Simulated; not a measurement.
# Charge state −1 of Cu_Si in SiO2 (P3_121)

Wanted: the geometry of Cu_Si at charge −1 in SiO2 (P3_121), and the states that it brings. We take a cell of 72 host atoms with 1 Si taken out and 1 Cu put in.

Method: plane-wave PAW DFT, r2SCAN; relaxation and single points of a defect supercell at fixed charge in a uniform background.

## (1) Starting point

The cell holds 72 atoms: 23 Si, 48 O and 1 Cu. Its edges and angles: a = 9.842 Å, b = 9.842 Å, c = 10.833 Å, α = 90.0°, β = 90.0°, γ = 120.0°. It derives from SiO2 (space group P3_121). Nearest the centre at fractional (0.266, 0.266, 0.500): Cu10 at 0.00 Å, O9 at 1.61 Å, O14 at 1.61 Å, O16 at 1.62 Å, O4 at 1.62 Å, Si30 at 3.06 Å, Si38 at 3.06 Å, Si12 at 3.06 Å. The cell carries charge −1.

Known beforehand: the electronic dielectric constant, (2.49, 2.49, 2.52), and the static one, (4.64, 4.64, 4.86), computed on the host (DFPT, PBEsol, on the r2SCAN cell), and a cell off the functional's own equilibrium shifts the ionic part.

The cell's shortest repeat is 9.8 Å.

The run is spin-polarised, with the moment locked to 2 μB.

## (2) Geometry, r2SCAN

Each atom starts 0.05 Å or so off its site in a random direction: a symmetric start keeps its symmetry, and would miss off-centre moves and Jahn–Teller distortions. Forces are taken at one point at (¼, ¼, ¼). The cell holds 1 electron more than the neutral one, with a uniform background that keeps it neutral on the whole. The moment is locked at 2 μB to get this spin state; other moments, where tried, are runs of their own.

qm1_M2.relax/input.yaml reads:

```yaml
crystal:
  lattice:
    - [9.84220413, 0.0, 0.0]
    - [-4.92110207, 8.52359881, 0.0]
    - [0.0, 0.0, 10.83306953]
  atoms:
    - { symbol: Si, position: [0.26551436, 0.26551436, 0.0] }
    - { symbol: Si, position: [0.0, 0.23448564, 0.33333333] }
    - { symbol: Si, position: [0.23448564, 0.0, 0.16666667] }
    - { symbol: O, position: [0.13451903, 0.2066065, 0.39229212] }
    - { symbol: O, position: [0.2933935, 0.42791253, 0.05895878] }
    - { symbol: O, position: [0.07208747, 0.36548097, 0.22562545] }
    - { symbol: O, position: [0.2066065, 0.13451903, 0.10770788] }
    - { symbol: O, position: [0.36548097, 0.07208747, 0.27437455] }
    - { symbol: O, position: [0.42791253, 0.2933935, 0.44104122] }
    - { symbol: Cu, position: [0.26551436, 0.26551436, 0.5], spin: 2.0 }
    - { symbol: Si, position: [0.0, 0.23448564, 0.83333333] }
    - { symbol: Si, position: [0.23448564, 0.0, 0.66666667] }
    - { symbol: O, position: [0.13451903, 0.2066065, 0.89229212] }
    - { symbol: O, position: [0.2933935, 0.42791253, 0.55895878] }
    - { symbol: O, position: [0.07208747, 0.36548097, 0.72562545] }
    - { symbol: O, position: [0.2066065, 0.13451903, 0.60770788] }
    - { symbol: O, position: [0.36548097, 0.07208747, 0.77437455] }
    - { symbol: O, position: [0.42791253, 0.2933935, 0.94104122] }
    - { symbol: Si, position: [0.26551436, 0.76551436, 0.0] }
    - { symbol: Si, position: [0.0, 0.73448564, 0.33333333] }
    - { symbol: Si, position: [0.23448564, 0.5, 0.16666667] }
    - { symbol: O, position: [0.13451903, 0.7066065, 0.39229212] }
    - { symbol: O, position: [0.2933935, 0.92791253, 0.05895878] }
    - { symbol: O, position: [0.07208747, 0.86548097, 0.22562545] }
    - { symbol: O, position: [0.2066065, 0.63451903, 0.10770788] }
    - { symbol: O, position: [0.36548097, 0.57208747, 0.27437455] }
    - { symbol: O, position: [0.42791253, 0.7933935, 0.44104122] }
    - { symbol: Si, position: [0.26551436, 0.76551436, 0.5] }
    - { symbol: Si, position: [0.0, 0.73448564, 0.83333333] }
    - { symbol: Si, position: [0.23448564, 0.5, 0.66666667] }
    - { symbol: O, position: [0.13451903, 0.7066065, 0.89229212] }
    - { symbol: O, position: [0.2933935, 0.92791253, 0.55895878] }
    - { symbol: O, position: [0.07208747, 0.86548097, 0.72562545] }
    - { symbol: O, position: [0.2066065, 0.63451903, 0.60770788] }
    - { symbol: O, position: [0.36548097, 0.57208747, 0.77437455] }
    - { symbol: O, position: [0.42791253, 0.7933935, 0.94104122] }
    - { symbol: Si, position: [0.76551436, 0.26551436, 0.0] }
    - { symbol: Si, position: [0.5, 0.23448564, 0.33333333] }
    - { symbol: Si, position: [0.73448564, 0.0, 0.16666667] }
    - { symbol: O, position: [0.63451903, 0.2066065, 0.39229212] }
    - { symbol: O, position: [0.7933935, 0.42791253, 0.05895878] }
    - { symbol: O, position: [0.57208747, 0.36548097, 0.22562545] }
    - { symbol: O, position: [0.7066065, 0.13451903, 0.10770788] }
    - { symbol: O, position: [0.86548097, 0.07208747, 0.27437455] }
    - { symbol: O, position: [0.92791253, 0.2933935, 0.44104122] }
    - { symbol: Si, position: [0.76551436, 0.26551436, 0.5] }
    - { symbol: Si, position: [0.5, 0.23448564, 0.83333333] }
    - { symbol: Si, position: [0.73448564, 0.0, 0.66666667] }
    - { symbol: O, position: [0.63451903, 0.2066065, 0.89229212] }
    - { symbol: O, position: [0.7933935, 0.42791253, 0.55895878] }
    - { symbol: O, position: [0.57208747, 0.36548097, 0.72562545] }
    - { symbol: O, position: [0.7066065, 0.13451903, 0.60770788] }
    - { symbol: O, position: [0.86548097, 0.07208747, 0.77437455] }
    - { symbol: O, position: [0.92791253, 0.2933935, 0.94104122] }
    - { symbol: Si, position: [0.76551436, 0.76551436, 0.0] }
    - { symbol: Si, position: [0.5, 0.73448564, 0.33333333] }
    - { symbol: Si, position: [0.73448564, 0.5, 0.16666667] }
    - { symbol: O, position: [0.63451903, 0.7066065, 0.39229212] }
    - { symbol: O, position: [0.7933935, 0.92791253, 0.05895878] }
    - { symbol: O, position: [0.57208747, 0.86548097, 0.22562545] }
    - { symbol: O, position: [0.7066065, 0.63451903, 0.10770788] }
    - { symbol: O, position: [0.86548097, 0.57208747, 0.27437455] }
    - { symbol: O, position: [0.92791253, 0.7933935, 0.44104122] }
    - { symbol: Si, position: [0.76551436, 0.76551436, 0.5] }
    - { symbol: Si, position: [0.5, 0.73448564, 0.83333333] }
    - { symbol: Si, position: [0.73448564, 0.5, 0.66666667] }
    - { symbol: O, position: [0.63451903, 0.7066065, 0.89229212] }
    - { symbol: O, position: [0.7933935, 0.92791253, 0.55895878] }
    - { symbol: O, position: [0.57208747, 0.86548097, 0.72562545] }
    - { symbol: O, position: [0.7066065, 0.63451903, 0.60770788] }
    - { symbol: O, position: [0.86548097, 0.57208747, 0.77437455] }
    - { symbol: O, position: [0.92791253, 0.7933935, 0.94104122] }
  host:
    repeats: [2, 2, 2]
    atoms:
      - { symbol: Si, position: [0.53102872, 0.53102872, 0.0] }
      - { symbol: Si, position: [0.0, 0.46897128, 0.66666667] }
      # ... 7 more atoms of the perfect host
total_charge: -1
basis:
  ecutwfc: 500
  xc_grid: 2
hamiltonian:
  xc: r2scan
  pseudopotentials: { kind: paw, paw: { folder: soft_1 } }
kpoints:
  mp_grid: { grid: [1, 1, 1], shift: [0.25, 0.25, 0.25] }
magnetization:
  spin_polarized: true
  initial_magnetization: 2
  spin_locking: { lock_magnetization: hard }
scf:
  occupations: { method: fixed }
  max_iter: 60
output:
  forces: true
  charged_corrections:
    epsilon: [2.49, 2.49, 2.52]
    static_epsilon: [4.64, 4.64, 4.86]
    defect_position: [0.265514, 0.265514, 0.5]
relax:
  f_tol: 0.02
  max_steps: 80
  random_displacement: { amplitude: 0.05, seed: 3182 }
checkpoint:
  write: "../qm1_M2.relax.run"
  compress: false
  write_wavefunctions: true
  write_every: 100000
```

Launch:

```
> dft run input.yaml --threads 4 --pin off --max-ram 15073MiB --backend cpu --events-out ev --progress --plain --runs-dir out
```

Numbers of over 12 decimals in the logs are rounded to 6 here.

The program printed:

```text
[... repeated set-up lines and file paths are left out, and long positions are rounded to six places ...]
Warning: This run holds its total moment fixed (magnetization.spin_locking.lock_magnetization: hard) and mixes its density by anderson or broyden (scf.mixing.algorithm, typed or taken by auto). [...]
Engine: dft, aarch64-unknown-linux-gnu
Pseudopotentials: kind: paw
Pseudopotential: Si, paw, valence charge 4, recommended cutoff 500 eV (meta_gga), soft_1/Si.paw
Pseudopotential: O, paw, valence charge 6, recommended cutoff 500 eV (meta_gga), soft_1/O.paw
Pseudopotential: Cu, paw, valence charge 19, recommended cutoff 500 eV (meta_gga), soft_1/Cu.paw
Functional definition: r2SCAN
  parameter k0 = 0.174
  parameter k1 = 0.065
  parameter a1 = 4.9479
  exchange = r2scan_x(k0 = k0, k1 = k1, a1 = a1)
  correlation = r2scan_c
Crystal: 72 atoms, lattice volume = 908.797 Å³
Basis set: ecut = 500 eV, 23025 PW (Γ), exchange–correlation on 144×144×160 points (8 copies of the dense FFT grid, shifted against one another)
Bands: 273, of which v1, the nominal top of the filled ones, is band 200 counted from 1 (199 counted from 0)
Symmetry: 1 space group operations
k-points: 1
Non-local potential: Si, projectors of the file, l = 0: 2, l = 1: 2, l = 2: 1
Non-local potential: O, projectors of the file, l = 0: 2, l = 1: 2, l = 2: 1
Non-local potential: Cu, projectors of the file, l = 0: 3, l = 1: 2, l = 2: 3, l = 3: 1
PAW form: soft (Blöchl's): semilocal exchange-correlation on the pseudo side does not see the compensation charge
PAW frozen core: Si, regenerated for the run's functional (the file was generated under x = pbe(κ = 0.804, μ = 0.219515), c = pbe(β = 0.066725))
PAW frozen core: O, regenerated for the run's functional (the file was generated under x = pbe(κ = 0.804, μ = 0.219515), c = pbe(β = 0.066725))
PAW frozen core: Cu, regenerated for the run's functional (the file was generated under x = pbe(κ = 0.804, μ = 0.219515), c = pbe(β = 0.066725))
PAW one-centre angular grid: Si, 302 points (default); XC on 160 Gauss nodes
PAW one-centre angular grid: O, 302 points (default); XC on 160 Gauss nodes
PAW one-centre angular grid: Cu, 590 points (default); XC on 160 Gauss nodes
Initial density: superposition of atomic densities (chi_scale 0.1, normalization cell, long waves kept (reshape's long-wave potential 0.46 eV rms))
Starting moments: Σ|m| = 2 μB on 1 of 72 sites
Initial wavefunctions: pseudopotential atomic-orbital guess
Functional: x = r2scan, c = r2scan; τ floored in thin density (d = 2e-4 eV/Å³)
SCF iter   1: F=—  HF=-48721.578332 eV  |F-HF|=—  |Δ(HF+E_count)|=         —  Δρ=8.05e-2 (↑6.35e-2 ↓8.05e-2)  dr2=1.65e2  dr2_τ=3.86e0  dr2_m=7.44e0  M=2.000 μB ∫|m|=2.045 μB  β_m=1.20  ethr=3.10e-3  ⟨swp⟩=5.0  Hψ=1999  notcnv=0  defer=138
preconditioner: auto → Resta (q_TF=auto, 2.380 Å⁻¹)  ε∞=2.7  [insulator: Δε(μ)=0.117 eV  Ē_g=18.924 eV  n_scr=212 (ndim 8)  ℏωp=24.4 eV  f_vac=0.008  ε∞_Penn≈2.7]
spin=Collinear: Resta preconditioning applied to the charge; magnetization (m = ρ↑ − ρ↓) channel mixes plain (no charge-response kernel on spin).
SCF iter   2: F=—  HF=-48689.145600 eV  |F-HF|=—  |Δ(HF+E_count)|=    3.24e1  Δρ=4.91e-2 (↑3.41e-2 ↓4.91e-2)  dr2=3.84e1  dr2_τ=4.22e-1  dr2_m=5.24e0  M=2.000 μB ∫|m|=2.337 μB  β_m=1.20  ethr=3.10e-3  ⟨swp⟩=4.0  Hψ=988  notcnv=0  defer=140  κ⁻¹=1.0e0(r=1)
SCF iter   3: F=—  HF=-48691.474673 eV  |F-HF|=—  |Δ(HF+E_count)|=    2.33e0  Δρ=2.45e-2 (↑2.21e-2 ↓2.45e-2)  dr2=1.11e1  dr2_τ=1.60e-1  dr2_m=1.37e0  M=2.000 μB ∫|m|=2.133 μB  β_m=1.20  ethr=3.10e-3  ⟨swp⟩=3.0  Hψ=1174  notcnv=0  defer=141  κ⁻¹=2.2e-1(r=2)
SCF iter   4: F=—  HF=-48692.943655 eV  |F-HF|=—  |Δ(HF+E_count)|=    1.47e0  Δρ=1.31e-2 (↑1.31e-2 ↓1.30e-2)  dr2=2.97e0  dr2_τ=6.36e-2  dr2_m=2.20e-2  M=2.000 μB ∫|m|=2.143 μB  β_m=1.20  ethr=2.78e-3  ⟨swp⟩=2.5  Hψ=970  notcnv=0  defer=142  κ⁻¹=1.7e-2(r=3)
SCF iter   5: F=—  HF=-48693.587039 eV  |F-HF|=—  |Δ(HF+E_count)|=   6.43e-1  Δρ=8.92e-3 (↑7.59e-3 ↓8.92e-3)  dr2=1.10e0  dr2_τ=2.11e-2  dr2_m=2.68e-2  M=2.000 μB ∫|m|=2.110 μB  β_m=1.20  ethr=7.41e-4  ⟨swp⟩=3.0  Hψ=576  notcnv=0  defer=142  κ⁻¹=4.3e-3(r=4)
SCF iter   6: F=—  HF=-48693.808919 eV  |F-HF|=—  |Δ(HF+E_count)|=   2.22e-1  Δρ=2.57e-3 (↑2.16e-3 ↓2.57e-3)  dr2=1.19e-1  dr2_τ=2.58e-3  dr2_m=4.48e-3  M=2.000 μB ∫|m|=2.102 μB  β_m=1.20  ethr=2.75e-4  ⟨swp⟩=2.0  Hψ=869  notcnv=0  defer=142  κ⁻¹=1.2e-3(r=5)
SCF iter   7: F=—  HF=-48693.841032 eV  |F-HF|=—  |Δ(HF+E_count)|=   3.21e-2  Δρ=1.42e-3 (↑9.32e-4 ↓1.42e-3)  dr2=2.97e-2  dr2_τ=4.50e-4  dr2_m=1.26e-3  M=2.000 μB ∫|m|=2.095 μB  β_m=1.20  ethr=2.97e-5  ⟨swp⟩=2.5  Hψ=816  notcnv=0  defer=142  κ⁻¹=7.7e-5(r=6)
SCF iter   8: F=—  HF=-48693.845467 eV  |F-HF|=—  |Δ(HF+E_count)|=   4.44e-3  Δρ=7.56e-4 (↑5.80e-4 ↓7.56e-4)  dr2=7.95e-3  dr2_τ=1.49e-4  dr2_m=2.35e-4  M=2.000 μB ∫|m|=2.096 μB  β_m=1.20  ethr=7.43e-6  ⟨swp⟩=2.5  Hψ=625  notcnv=0  defer=142  κ⁻¹=2.2e-5(r=7)
SCF iter   9: F=—  HF=-48693.855786 eV  |F-HF|=—  |Δ(HF+E_count)|=   1.03e-2  Δρ=6.89e-4 (↑3.41e-4 ↓6.89e-4)  dr2=4.03e-3  dr2_τ=2.26e-5  dr2_m=3.37e-4  M=2.000 μB ∫|m|=2.098 μB  β_m=1.20  ethr=1.99e-6  ⟨swp⟩=2.5  Hψ=817  notcnv=0  defer=142  κ⁻¹=2.0e-6(r=8)
[...]
relax step   7: F+E_penalty+E_count = -48700.54919246 eV  Δ(F+E_penalty+E_count) = -8.057e-4 eV  max|allowed force component| = 8.350e-3 eV/Å  Δτ_max = 0.0111 Å  (9 SCF iters, accepted)
NSCF: frozen V_eff on 1 k-points
the band table was solved once a step of the walk had ended and its energy, with any forces and stress, was formed, with the checks that follow a solve (2966 applications of the Hamiltonian). They found nothing against the state; [...]
iter 1 solved again at ethr=1.74e-11 eV; its pass at ethr=3.10e-3 eV (dr2=6.96e-8 eV) is discarded
SCF iter   1: F=—  HF=-48700.549192 eV  |F-HF|=—  |Δ(HF+E_count)|=         —  Δρ=2.37e-6 (↑2.00e-6 ↓2.37e-6)  dr2=6.95e-8  dr2_τ=1.38e-9  dr2_m=1.17e-9  M=2.000 μB ∫|m|=2.140 μB  β_m=1.20  ethr=1.74e-11  ⟨swp⟩=1.0  Hψ=1516  notcnv=0
SCF iter   2: F=-48700.549192 eV  HF=-48700.549192 eV  |F-HF|=1.04e-7  |Δ(HF+E_count)|=   7.00e-8  Δρ=1.92e-6 (↑1.58e-6 ↓1.92e-6)  dr2=4.43e-8  dr2_τ=7.22e-10  dr2_m=5.71e-10  M=2.000 μB ∫|m|=2.140 μB  ethr=1.74e-11  ⟨swp⟩=3.0  Hψ=1258  notcnv=0
SCF 8 converged in 2 iterations: F = -48700.549192 eV  dr2 = 4.43e-8
NSCF: frozen V_eff on 1 k-points
the band table was solved once a step of the walk had ended and its energy, with any forces and stress, was formed, with the checks that follow a solve (1885 applications of the Hamiltonian). They found nothing against the state; [...]
SCF converged after 2 iterations
Stability not checked: this state was not tested for a lower state beside it, because the mixer in use, unlike msr1, does not test its closes by its own steps (another_mixer; see scf.mixing.algorithm and scf.lower_state_search)
Magnetization: 2.0000 μB (201.0000 up, 199.0000 down)
Absolute magnetization: 2.1399 μB (∫|ρ↑−ρ↓|, with the PAW one-centre terms)
Spin contamination: 0.0050 ħ² per cell (⟨S²⟩ above its minimum at these occupations)
Per-site moments (μB) at R_I (Å): [(-8.629416949877851e-8, 0.666191), (0.00154667, 0.658544), (-1.0595915550889789e-5, 0.664428), [... 69 left out ...]
Free energy (F): -48700.549192 eV
Harris-Foulkes:  -48700.549192 eV  (|F-HF|=1.04e-7)
Internal energy: -48700.549192 eV  (E = F + TS)
E sigma→0 (E₀):  -48700.549192 eV
Fermi energy:    3.355576 (↑ 3.091587, ↓ 3.355576) eV
--- Per-component energies (eV) ---
  E_band       = -2525.959834
  E_kinetic    = 9612.929015
  E_local      = -30834.403754  (includes V_loc(G=0)·N_el)
  E_nonlocal   = 3851.203607
  E_hartree    = 11867.286951
  E_xc         = -4738.060985
  E_vxc        = -6271.930591  (∫ρ·V_xc dr)
  E_paw        = -21695.184553  (= ΣΔE_a)
  E_vpaw       = -3011.231046  (= ΣTr[D̂ρ^β])
  E_aug_tail   = 0.013864  (compensation charges beyond the density's cutoff)
  E_vtau       = 392.883588  (kinetic-family band-sum trace: ∫τ·v_τ [+ j·A + Jᵃ·Aᵃ] dr)
  E_ewald      = -16760.741095
  E_core_change = -3.592242  (= ΣΔE_core)
  E_smearing   = -0.000000  (= −TS)
  E_closure    = -0.000000  (closes the sum)
  E_deformation_potential = -11.863311  (in the stress; not in F)
  Σ components = -48700.549192   (vs F -48700.549192, Δ=0.00e0)
--- Forces (eV/Å), atoms counted from 1 ---
  atom   1  Si    -0.00119182    -0.00279075     0.00171133
  atom   2  Si    -0.00420095    -0.00417983     0.00098482
  [... 1 atom left out ...]
  atom   4  O      0.00390618     0.00444727     0.00747131
  [... 4 atoms left out ...]
  atom   9  O     -0.00106051    -0.00502939     0.00127007
  atom  10  Cu     0.00179844     0.00390457    -0.00004474
  [... 1 atom left out ...]
  atom  12  Si    -0.00321116    -0.00500965    -0.00198483
  [... 1 atom left out ...]
  atom  14  O     -0.00609346    -0.00317832    -0.00102765
  [... 1 atom left out ...]
  atom  16  O      0.00206400     0.00694932    -0.00681023
  [... 13 atoms left out ...]
  atom  30  Si     0.00533915    -0.00210504    -0.00837243
  [... 1 atom left out ...]
  atom  32  O     -0.00431493     0.00142011    -0.00007473
  [... 5 atoms left out ...]
  atom  38  Si    -0.00239142     0.00424971     0.00633301
  [... 34 atoms left out ...]
  max |Σ_I F_I| component: 2.15e-3 eV/Å
--- Charged-cell corrections in eV (Makov–Payne, q = -1.000 e, ε = [4.640, 4.640, 4.860]) ---
  F (periodic)     = -48700.549192  (uncorrected; the corrections below are reported, never added to it)
  E_corr1          = +0.447975  (monopole, q²α_M/2ε̄L, of the cell on which ε is isotropic)
  F Makov-Payne    = -48700.101218  (F + E_corr1; no measured alignment; for a localised charge, not one spread in a band: unchecked)
  no potential alignment in this run, which stands beside a crystal: run the host's input off dft write-host-input, and read the two finished runs by dft place-levels (neither reads a slab, a wire or a sheet, whose cell leaves a vacuum)
--- Band table (eV) ---
  k-point 0 ↑: bands = ["-114.5096", "-70.5552", "-70.1660", "-70.0600", [... 265 left out ...] "15.0012", "15.0534", "15.0701", "15.1201"]
  k-point 0 ↓: bands = ["-112.5504", "-68.4700", "-68.3376", "-68.3205", [... 265 left out ...] "15.0240", "15.0653", "15.0856", "15.1318"]
--- Relaxed structure (7 steps of the walk, 7 accepted, 0 SCFs on fresh bases) ---
  F+E_penalty+E_count = -48700.54919246 eV   max|allowed force component| = 8.350e-3 eV/Å
  atoms:
    - { symbol: Si, position: [0.269218, 0.269652, -5.057042703432704e-5] }
    - { symbol: Si, position: [0.010071, 0.228737, 0.331632] }
    [... 1 atom left out ...]
    - { symbol: O, position: [0.148865, 0.197523, 0.369539] }
    [... 4 atoms left out ...]
    - { symbol: O, position: [0.461392, 0.283598, 0.452284] }
    - { symbol: Cu, position: [0.285280, 0.285351, 0.500090] }
    [... 1 atom left out ...]
    - { symbol: Si, position: [0.228207, 0.009881, 0.668296] }
    [... 1 atom left out ...]
    - { symbol: O, position: [0.284080, 0.461666, 0.548077] }
    [... 1 atom left out ...]
    - { symbol: O, position: [0.196866, 0.148588, 0.630373] }
    [... 13 atoms left out ...]
    - { symbol: Si, position: [0.226825, 0.513648, 0.666174] }
    [... 1 atom left out ...]
    - { symbol: O, position: [0.283749, 0.941560, 0.553877] }
    [... 5 atoms left out ...]
    - { symbol: Si, position: [0.513532, 0.227126, 0.333831] }
    [... 34 atoms left out ...]
```

Elapsed: 5.4 min, on 4 threads of Arm Neoverse V2, shared host; peak memory 3.7 GiB.

The steps of the relaxation:

| step | energy less that of the first step (eV) | largest force component (eV/Å) |
| --- | --- | --- |
| 1 | 0.0000 | 9.4616 |
| 2 | -4.0825 | 4.3481 |
| 3 | -6.0767 | 2.1373 |
| 4 | -6.6260 | 0.3452 |
| 5 | -6.6664 | 0.0996 |
| 6 | -6.6710 | 0.0354 |
| 7 | -6.6718 | 0.0083 |

The atoms that moved most (Å, from the sites as typed, ahead of the random displacement, the mean shift of all atoms taken out):

| atom | dx | dy | dz | length |
| --- | --- | --- | --- | --- |
| O9 | 0.380 | -0.083 | 0.122 | 0.408 |
| O14 | -0.255 | 0.288 | -0.118 | 0.402 |
| O4 | 0.189 | -0.077 | -0.246 | 0.320 |
| O16 | -0.162 | 0.120 | 0.246 | 0.318 |
| O40 | 0.260 | -0.043 | -0.169 | 0.313 |
| O34 | -0.168 | 0.200 | 0.165 | 0.309 |
| O45 | 0.183 | -0.079 | 0.055 | 0.207 |
| O32 | -0.159 | 0.116 | -0.055 | 0.205 |

The largest force component ends at 0.0083 eV/Å, within the tolerance of 0.02 eV/Å. The energy fell by 6.67 eV, counted from the randomly displaced start.

Neighbours of Cu10 at the end:

| atom | distance (Å) |
| --- | --- |
| O14 | 1.817 |
| O9 | 1.817 |
| O4 | 1.841 |
| O16 | 1.841 |
| Si12 | 3.076 |
| Si2 | 3.077 |
| Si38 | 3.147 |
| Si30 | 3.148 |

(Part 1 of 2 ends here.)

[Logs are printed without paths, hosts, clocks, repeated set-up lines and the standing remarks that a program may print on its own settings, such as how far it seeks lower states.]

[Hosts, paths, dates, database ids (printed as entryN), source tags and the programs' standing remarks are cut or masked in the printed files.]

[A defect's name tells the site on which it was built; relaxed atoms can leave that site.]

[For some hosts the program warned that the k-mesh of the response run may be too coarse for force constants and the static dielectric constant; such warnings are not shown here.]
